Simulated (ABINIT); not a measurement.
# GaP (F-43m): G0W0 with and without spin-orbit coupling

Aim: spinor G0W0 for GaP (F-43m) beside the scalar-relativistic result.

Calculated with ABINIT 10.8.3; PBE and many-body steps on it, plane waves.

**The experiments to reproduce.**

- Gap 2.25 ± 0.04 eV: optical gap from Tauc plot (fundamental, indirect); spectroscopic ellipsometry, Tauc-Lorentz fit and Tauc plot; 300 K; film (GaP layer on Si reference sample) on Si (“Assessment of GaPSb/Si tandem material association properties for photoelectrochemical cells”, 2020, arxiv:2002.02774).

### Step 1. The structure

The structure is cubic, space group F-43m (No. 216). Conventional cell: a = 5.450 Å, b = 5.450 Å, c = 5.450 Å, α = 90.00°, β = 90.00°, γ = 90.00°. Nearest to Ga lie 4 P at 2.36 Å. Nearest to P lie 4 Ga at 2.36 Å. Farther neighbours are not listed.

The cell and positions come from the Crystallography Open Database and are kept as given unless a step says otherwise.

### Step 2. Empty states on the mesh, 4×4×4 mesh, 40 bands

This step: ABINIT 10.8.3; DFT, PBE, plane waves, norm-conserving pseudopotentials.

The sums over transitions need many empty states on a uniform mesh; this step solves for them.

run.abi

```
acell 3*1.0 Angstrom
rprim 
  0.000000000000 2.725250000000 2.725250000000
  2.725250000000 0.000000000000 2.725250000000
  2.725250000000 2.725250000000 0.000000000000
ntypat 2
znucl 31 15
natom 2
typat 1 2
xred 
  0.000000000000 0.000000000000 0.000000000000
  0.250000000000 0.250000000000 0.250000000000
pp_dirpath "pseudos"
pseudos "Ga.upf, P.upf"
ecut 36
ngkpt 4 4 4
nshiftk 1
shiftk 0 0 0
kptopt 1
chksymbreak 0
iscf -2
irdden 1
istwfk *1
nband 40
nbdbuf 4
tolwfr 1e-09
nstep 60
prtvol 0
indata_prefix "in"
outdata_prefix "out"
tmpdata_prefix "tmp"
```

Started as:

```console
$ OMP_NUM_THREADS=1 mpirun -n 4 abinit run.abi > log
```

Numbers of over 12 decimals in the logs are rounded to 6 here.

What it wrote:

```text
.Version 10.8.3 of ABINIT. v10.8.2 released Aug 2026.

 Symmetries : space group F-4 3 m (#216); Bravais cF (face-center cubic)
[... echo of the input left out ...]
== DATASET  1 ==================================================================
-   mpi_nproc: 4, omp_nthreads: 1 (-1 if OMP is not activated)

--- !DatasetInfo
iteration_state: {dtset: 1, }
dimensions: {natom: 2, nkpt: 8, mband: 40, nsppol: 1, nspinor: 1, nspden: 1, mpw: 2832, }
cutoff_energies: {ecut:  36.0, pawecutdg:  -1.0, }
[...]
1.15726    1.16059    1.16059    1.16059    1.25113    1.25113    1.25113    1.56198
   1.59224    1.59224    1.62637    1.62637    1.62637    1.73208    1.73208    1.73210
 prteigrs : prtvol=0 or 1, do not print more k-points.

== END DATASET(S) ==============================================================
================================================================================

 -outvars: echo values of variables after computation  --------
            nband          40
             nkpt           8
          spgroup         216
 [... the other variables as echoed above ...]

 Calculation completed.
```

Elapsed: 6.2 s, on 4 MPI ranks of Arm Neoverse V2, shared host; peak memory 0.26 GiB.

Numbers from this step:

| Quantity | Value |
| --- | --- |
| gap | 1.653 eV |
| k of the valence top | 0, 0, 0 |
| k of the conduction bottom | 0.5, 0.5, 0 |
| least direct gap | 1.817 eV |
| k points computed | 8 |
| lowest point of the top converged band, above the valence top | 36.05 eV |

On this mesh the gap is 1.653 eV.

The density comes from a self-consistent run that is not shown.

### Step 3. Screening, 4×4×4 mesh, 36 bands, screening to 98 eV

The RPA dielectric matrix is built and inverted for each q.

This step: RPA screening on PBE, plane waves, norm-conserving pseudopotentials.

run.abi, as its differences from that of step 2:

```diff
@@ -20,10 +20,11 @@
 chksymbreak 0
-iscf -2
-irdden 1
 istwfk *1
-nband 40
-nbdbuf 4
-tolwfr 1e-09
-nstep 60
-prtvol 0
+occopt 1
+irdwfk 1
+optdriver 3
+nband 36
+ecuteps 3.6
+inclvkb 0
+awtr 1
+symchi 1
 indata_prefix "in"
```

What it wrote:

```text
.Version 10.8.3 of ABINIT. v10.8.2 released Aug 2026.

 Symmetries : space group F-4 3 m (#216); Bravais cF (face-center cubic)
[... echo of the input left out ...]
== DATASET  1 ==================================================================
-   mpi_nproc: 4, omp_nthreads: 1 (-1 if OMP is not activated)

--- !DatasetInfo
iteration_state: {dtset: 1, }
dimensions: {natom: 2, nkpt: 8, mband: 36, nsppol: 1, nspinor: 1, nspden: 1, mpw: 2832, }
cutoff_energies: {ecut:  36.0, pawecutdg:  -1.0, }
electrons: {nelect:   1.80000000E+01, charge:   0.00000000E+00, occopt:   1.00000000E+00, tsmear:   1.00000000E-02, }

 SCREENING: Calculation of the susceptibility and dielectric matrices

 Based on a program developped by R.W. Godby, V. Olevano, G. Onida, and L. Reining.
 Incorporated in ABINIT by V. Olevano, G.-M. Rignanese, and M. Torrent.
.Using double precision arithmetic ; gwpc =  8

[... cell and pseudopotentials left out ...]
--------------------------------------------------------------------------------

 ==== K-mesh for the wavefunctions ====
 Number of points in the irreducible wedge :     8
[... list of points left out ...]
 Together with 24 symmetry operations and time-reversal symmetry
 yields    64 points in the full Brillouin Zone.

 ==== Q-mesh for the screening function ====
 Number of points in the irreducible wedge :     8
[... list of points left out ...]
 Together with 24 symmetry operations and time-reversal symmetry
 yields    64 points in the full Brillouin Zone.

 setmesh: FFT mesh size selected  =    25x   25x   25
          total number of points  =        15625

 vcoul_init : cutoff-mode = AUXILIARY_FUNCTION
 q-points for optical limit:   1
     1)      0.000010    0.000020    0.000030

- screening: taking advantage of time-reversal symmetry
- Maximum band index for partially occupied states nbvw = 9
- Remaining bands to be divided among processors   nbcw = 27
- Number of bands treated by each node ~6

 Number of electrons calculated from density =   18.0000; Expected =   18.0000
 average of density, n =  0.065891
 r_s =    1.5359
 omega_plasma =   24.7610 [eV]

 calculating chi0 at frequencies [eV] :
  1    0.000000E+00    0.000000E+00
  2    0.000000E+00    2.476105E+01

--------------------------------------------------------------------------------
  q-point number  1        q = ( 0.000000, 0.000000, 0.000000) [r.l.u.]
--------------------------------------------------------------------------------
[... chi0 elements left out ...]
 For q-point:  0.000010 0.000020 0.000030
  dielectric constant =  17.9466
  dielectric constant without local fields =  19.7141

  Average fulfillment of the sum rule on Im[epsilon] for q-point    1 :     35.94  [%]
[... wings left out ...]
  q-point number  2        q = ( 0.250000, 0.000000, 0.000000) [r.l.u.]
--------------------------------------------------------------------------------
[... chi0 elements left out ...]
  Average fulfillment of the sum rule on Im[epsilon] for q-point    2 :     48.84  [%]

 [... 6 further q-points ...]
```

Wall time 3.8 s (4 MPI ranks); peak memory 0.4 GiB; 15 s of CPU time.

This step gave:

| Quantity | Value |
| --- | --- |
| ε∞ with local fields, on this mesh, along the program's q direction | 17.95 |
| the same without local fields | 19.71 |
| plasma frequency | 24.76 eV |
| plane waves in the screening matrix | 89 |

Local fields lower ε∞ by 9 %. On a Γ-centred mesh this coarse the value itself is usually too large, while a short band sum pulls it down.

### Step 4. Scalar-relativistic

The self-energy is evaluated for the states that the input lists, and the levels follow from it, in one-shot runs by the linearised quasiparticle equation.

This step: G0W0 on PBE, plane waves, norm-conserving pseudopotentials.

run.abi, as its differences from that of step 3:

```diff
@@ -23,8 +23,17 @@
 irdwfk 1
-optdriver 3
+optdriver 4
 nband 36
+gwcalctyp 0
+ecutsigx 36
+symsigma 1
+nkptgw 2
+kptgw 
+  0.0000000000 0.0000000000 0.0000000000
+  0.5000000000 0.5000000000 0.0000000000
+bdgw 
+  7 13
+  8 11
 ecuteps 3.6
-inclvkb 0
-awtr 1
-symchi 1
+irdscr 1
+ppmodel 1
 indata_prefix "in"
```

What it wrote:

```text
.Version 10.8.3 of ABINIT. v10.8.2 released Aug 2026.

 Symmetries : space group F-4 3 m (#216); Bravais cF (face-center cubic)
[... echo of the input left out ...]
== DATASET  1 ==================================================================
-   mpi_nproc: 4, omp_nthreads: 1 (-1 if OMP is not activated)

--- !DatasetInfo
iteration_state: {dtset: 1, }
dimensions: {natom: 2, nkpt: 8, mband: 36, nsppol: 1, nspinor: 1, nspden: 1, mpw: 2832, }
cutoff_energies: {ecut:  36.0, pawecutdg:  -1.0, }
electrons: {nelect:   1.80000000E+01, charge:   0.00000000E+00, occopt:   1.00000000E+00, tsmear:   1.00000000E-02, }

 SIGMA: Calculation of the GW corrections

 Based on a program developped by R.W. Godby, V. Olevano, G. Onida, and L. Reining.
 Incorporated in ABINIT by V. Olevano, G.-M. Rignanese, and M. Torrent.
.Using double precision arithmetic ; gwpc =  8

[... cell and pseudopotentials left out ...]
--------------------------------------------------------------------------------

 ==== K-mesh for the wavefunctions ====
 Number of points in the irreducible wedge :     8
[... list of points left out ...]
 Together with 24 symmetry operations and time-reversal symmetry
 yields    64 points in the full Brillouin Zone.

 ==== Q-mesh for screening function ====
 Number of points in the irreducible wedge :     8
[... list of points left out ...]
 Together with 24 symmetry operations and time-reversal symmetry
 yields    64 points in the full Brillouin Zone.

 vcoul_init : cutoff-mode = AUXILIARY_FUNCTION
 q-points for optical limit:   1
     1)      0.000010    0.000020    0.000030
 setmesh: FFT mesh size selected  =    40x   40x   40
          total number of points  =        64000

 Number of electrons calculated from density =   18.0000; Expected =   18.0000
 average of density, n =  0.065891
 r_s =    1.5359
 omega_plasma =   24.7610 [eV]

 === KS Band Gaps ===
  >>>> For spin  1
   Minimum direct gap =   1.8169 [eV], located at k-point      :   0.0000  0.0000  0.0000
   Fundamental gap    =   1.6526 [eV], Top of valence bands at :   0.0000  0.0000  0.0000
                                       Bottom of conduction at :   0.5000  0.5000  0.0000
 SIGMA fundamental parameters:
 PLASMON POLE MODEL  1
 number of plane-waves for SigmaX                 2741
 number of plane-waves for SigmaC and W             89
 number of plane-waves for wavefunctions          2741
 number of bands                                    36
 number of independent spin polarizations            1
 number of spinorial components                      1
 number of k-points in IBZ                           8
 number of q-points in IBZ                           8
 number of symmetry operations                      24
 number of k-points in BZ                           64
 number of q-points in BZ                           64
 number of frequencies for dSigma/dE                 9
 frequency step for dSigma/dE [eV]                0.25
 number of omega for Sigma on real axis              0
 max omega for Sigma on real axis  [eV]           0.00
 zcut for avoiding poles [eV]                     0.10

 EPSILON^-1 parameters (SCR file):
 dimension of the eps^-1 matrix on file             89
 dimension of the eps^-1 matrix used                89
 number of plane-waves for wavefunctions          2741
 number of bands                                    36
 number of q-points in IBZ                           8
 number of frequencies                               2
 number of real frequencies                          1
 number of imag frequencies                          1

 matrix elements of self-energy operator (all in [eV])

 Perturbative Calculation

--- !SelfEnergy_ee
iteration_state: {dtset: 1, }
kpoint     : [   0.000,    0.000,    0.000, ]
spin       : 1
KS_gap     :    1.817
QP_gap     :    2.378
Delta_QP_KS:    0.561
data: !SigmaeeData |
     Band     E0 <VxcDFT>   SigX SigC(E0)      Z dSigC/dE  Sig(E)    E-E0       E
        7   4.357 -12.838 -14.651   1.781   0.783  -0.278 -12.864  -0.025   4.332
        8   4.357 -12.838 -14.651   1.781   0.783  -0.278 -12.864  -0.025   4.332
        9   4.357 -12.838 -14.651   1.781   0.783  -0.278 -12.864  -0.025   4.332
       10   6.174 -12.306  -7.906  -3.722   0.790  -0.266 -11.770   0.536   6.710
       11   8.244 -10.862  -6.778  -3.630   0.796  -0.256 -10.501   0.362   8.606
       12   8.244 -10.862  -6.778  -3.630   0.796  -0.256 -10.501   0.362   8.606
       13   8.244 -10.862  -6.778  -3.630   0.796  -0.256 -10.501   0.362   8.606

--- !SelfEnergy_ee
iteration_state: {dtset: 1, }
kpoint     : [   0.500,    0.500,    0.000, ]
spin       : 1
KS_gap     :    4.335
QP_gap     :    5.088
Delta_QP_KS:    0.752
data: !SigmaeeData |
     Band     E0 <VxcDFT>   SigX SigC(E0)      Z dSigC/dE  Sig(E)    E-E0       E
        8   1.674 -11.507 -14.675   2.582   0.767  -0.303 -11.956  -0.449   1.226
        9   1.674 -11.507 -14.675   2.582   0.767  -0.303 -11.956  -0.449   1.226
       10   6.010  -9.355  -5.501  -3.478   0.808  -0.238  -9.051   0.303   6.313
       11   6.179 -10.511  -6.390  -3.529   0.802  -0.247 -10.036   0.475   6.654

== END DATASET(S) ==============================================================
================================================================================

 -outvars: echo values of variables after computation  --------
           etotal      0.0000000000E+00
            nband          36
             nkpt           8
          spgroup         216
 [... the other variables as echoed above ...]

 Calculation completed.
```

Elapsed: 2.8 s, on 4 MPI ranks; peak memory 0.14 GiB.

Numbers from this step:

```yaml
g0w0_gap_on_the_points_computed: 1.981 eV
starting_gap_on_the_mesh: 1.653 eV
k_of_the_valence_top: 0, 0, 0
k_of_the_conduction_bottom: 0.5, 0.5, 0
z_at_the_valence_top: 0.783
z_at_the_conduction_bottom: 0.808
least_direct_g0w0_gap_on_the_computed_points: 2.378 eV
```

The gap on the mesh goes from 1.65 eV to 1.98 eV, a correction of +0.33 eV.

### Step 5. Empty states on the mesh, 4×4×4 mesh, 78 bands

This step: DFT, PBE with spin-orbit coupling, plane waves, norm-conserving pseudopotentials.

run.abi, as its differences from that of step 4:

```diff
@@ -15,2 +15,3 @@
 ecut 36
+nspinor 2
 ngkpt 4 4 4
@@ -20,20 +21,10 @@
 chksymbreak 0
+iscf -2
+irdden 1
 istwfk *1
-occopt 1
-irdwfk 1
-optdriver 4
-nband 36
-gwcalctyp 0
-ecutsigx 36
-symsigma 1
-nkptgw 2
-kptgw 
-  0.0000000000 0.0000000000 0.0000000000
-  0.5000000000 0.5000000000 0.0000000000
-bdgw 
-  7 13
-  8 11
-ecuteps 3.6
-irdscr 1
-ppmodel 1
+nband 78
+nbdbuf 6
+tolwfr 1e-09
+nstep 60
+prtvol 0
 indata_prefix "in"
```

What it wrote:

```text
.Version 10.8.3 of ABINIT. v10.8.2 released Aug 2026.

 Symmetries : space group F-4 3 m (#216); Bravais cF (face-center cubic)
[... echo of the input left out ...]
== DATASET  1 ==================================================================
-   mpi_nproc: 4, omp_nthreads: 1 (-1 if OMP is not activated)

--- !DatasetInfo
iteration_state: {dtset: 1, }
dimensions: {natom: 2, nkpt: 8, mband: 78, nsppol: 1, nspinor: 2, nspden: 1, mpw: 2832, }
cutoff_energies: {ecut:  36.0, pawecutdg:  -1.0, }
[...]
1.25112    1.25112    1.25112    1.25112    1.25112    1.25112    1.56206    1.56206
   1.59225    1.59225    1.59225    1.59225    1.62615    1.62615    1.62615    1.62615
   1.62693    1.62693    1.72982    1.73097    1.73317    1.73317
 prteigrs : prtvol=0 or 1, do not print more k-points.

== END DATASET(S) ==============================================================
================================================================================

 -outvars: echo values of variables after computation  --------
            nband          78
             nkpt           8
          spgroup         216
 [... the other variables as echoed above ...]

 Calculation completed.
```

Wall time 31 s (4 MPI ranks); peak memory 0.33 GiB.

This step gave:

* gap: 1.624 eV
* k of the valence top: 0, 0, 0
* k of the conduction bottom: 0.5, 0.5, 0
* least direct gap: 1.791 eV
* k points computed: 8
* lowest point of the top converged band, above the valence top: 36.01 eV

On this mesh the gap is 1.624 eV.

The density comes from a self-consistent run that is not shown, made with spin-orbit coupling and fully relativistic files.

### Step 6. Screening, 4×4×4 mesh, 72 bands, screening to 98 eV

This step: RPA screening on PBE with spin-orbit coupling, plane waves, norm-conserving pseudopotentials.

run.abi, as its differences from that of step 5:

```diff
@@ -21,10 +21,11 @@
 chksymbreak 0
-iscf -2
-irdden 1
 istwfk *1
-nband 78
-nbdbuf 6
-tolwfr 1e-09
-nstep 60
-prtvol 0
+occopt 1
+irdwfk 1
+optdriver 3
+nband 72
+ecuteps 3.6
+inclvkb 0
+awtr 1
+symchi 1
 indata_prefix "in"
```

What it wrote:

```text
.Version 10.8.3 of ABINIT. v10.8.2 released Aug 2026.

 Symmetries : space group F-4 3 m (#216); Bravais cF (face-center cubic)
[... echo of the input left out ...]
== DATASET  1 ==================================================================
-   mpi_nproc: 4, omp_nthreads: 1 (-1 if OMP is not activated)

--- !DatasetInfo
iteration_state: {dtset: 1, }
dimensions: {natom: 2, nkpt: 8, mband: 72, nsppol: 1, nspinor: 2, nspden: 1, mpw: 2832, }
cutoff_energies: {ecut:  36.0, pawecutdg:  -1.0, }
electrons: {nelect:   1.80000000E+01, charge:   0.00000000E+00, occopt:   1.00000000E+00, tsmear:   1.00000000E-02, }

 SCREENING: Calculation of the susceptibility and dielectric matrices

 Based on a program developped by R.W. Godby, V. Olevano, G. Onida, and L. Reining.
 Incorporated in ABINIT by V. Olevano, G.-M. Rignanese, and M. Torrent.
.Using double precision arithmetic ; gwpc =  8

[... cell and pseudopotentials left out ...]
--------------------------------------------------------------------------------

 ==== K-mesh for the wavefunctions ====
 Number of points in the irreducible wedge :     8
[... list of points left out ...]
 Together with 24 symmetry operations and time-reversal symmetry
 yields    64 points in the full Brillouin Zone.

 ==== Q-mesh for the screening function ====
 Number of points in the irreducible wedge :     8
[... list of points left out ...]
 Together with 24 symmetry operations and time-reversal symmetry
 yields    64 points in the full Brillouin Zone.

 setmesh: FFT mesh size selected  =    25x   25x   25
          total number of points  =        15625

 vcoul_init : cutoff-mode = AUXILIARY_FUNCTION
 q-points for optical limit:   1
     1)      0.000010    0.000020    0.000030

- screening: taking advantage of time-reversal symmetry
- Maximum band index for partially occupied states nbvw = 18
- Remaining bands to be divided among processors   nbcw = 54
- Number of bands treated by each node ~13

 Number of electrons calculated from density =   18.0000; Expected =   18.0000
 average of density, n =  0.065891
 r_s =    1.5359
 omega_plasma =   24.7610 [eV]

 calculating chi0 at frequencies [eV] :
  1    0.000000E+00    0.000000E+00
  2    0.000000E+00    2.476105E+01

--------------------------------------------------------------------------------
  q-point number  1        q = ( 0.000000, 0.000000, 0.000000) [r.l.u.]
--------------------------------------------------------------------------------
[... chi0 elements left out ...]
 For q-point:  0.000010 0.000020 0.000030
  dielectric constant =  17.9215
  dielectric constant without local fields =  19.6873

  Average fulfillment of the sum rule on Im[epsilon] for q-point    1 :     35.95  [%]
[... wings left out ...]
  q-point number  2        q = ( 0.250000, 0.000000, 0.000000) [r.l.u.]
--------------------------------------------------------------------------------
[... chi0 elements left out ...]
  Average fulfillment of the sum rule on Im[epsilon] for q-point    2 :     48.86  [%]

 [... 6 further q-points ...]
```

Run time: 23 s. Hardware: 4 MPI ranks; peak memory 0.83 GiB; 90 s of CPU time.

This step gave:

* ε∞ with local fields, on this mesh, along the program's q direction: 17.92
* the same without local fields: 19.69
* plasma frequency: 24.76 eV
* plane waves in the screening matrix: 89

(Continued in part 2 of 2.)

[Paths, hosts, dates, memory and timing lines, banners, echoed tables and standing remarks are left out of the program output.]

[Logs are printed without paths, hosts, clocks, repeated set-up lines and the standing remarks that a program may print on its own settings, such as how far it seeks lower states.]

[Runs of the session that timed out or met a known fault of the program may be left out.]

[Hosts, paths, dates, database ids (printed as entryN), source tags and the programs' standing remarks are cut or masked in the printed files.]

[G0W0 gaps are taken among the corrected bands and points alone; a level outside them can change the order at an edge.]

[Where the unnamed code stands beside ABINIT at settings called matched, ABINIT's density can come from a denser mesh and the files from another edition; pairs whose starting gaps differed by over 0.03 eV were left out, so agreement reads better than it is.]
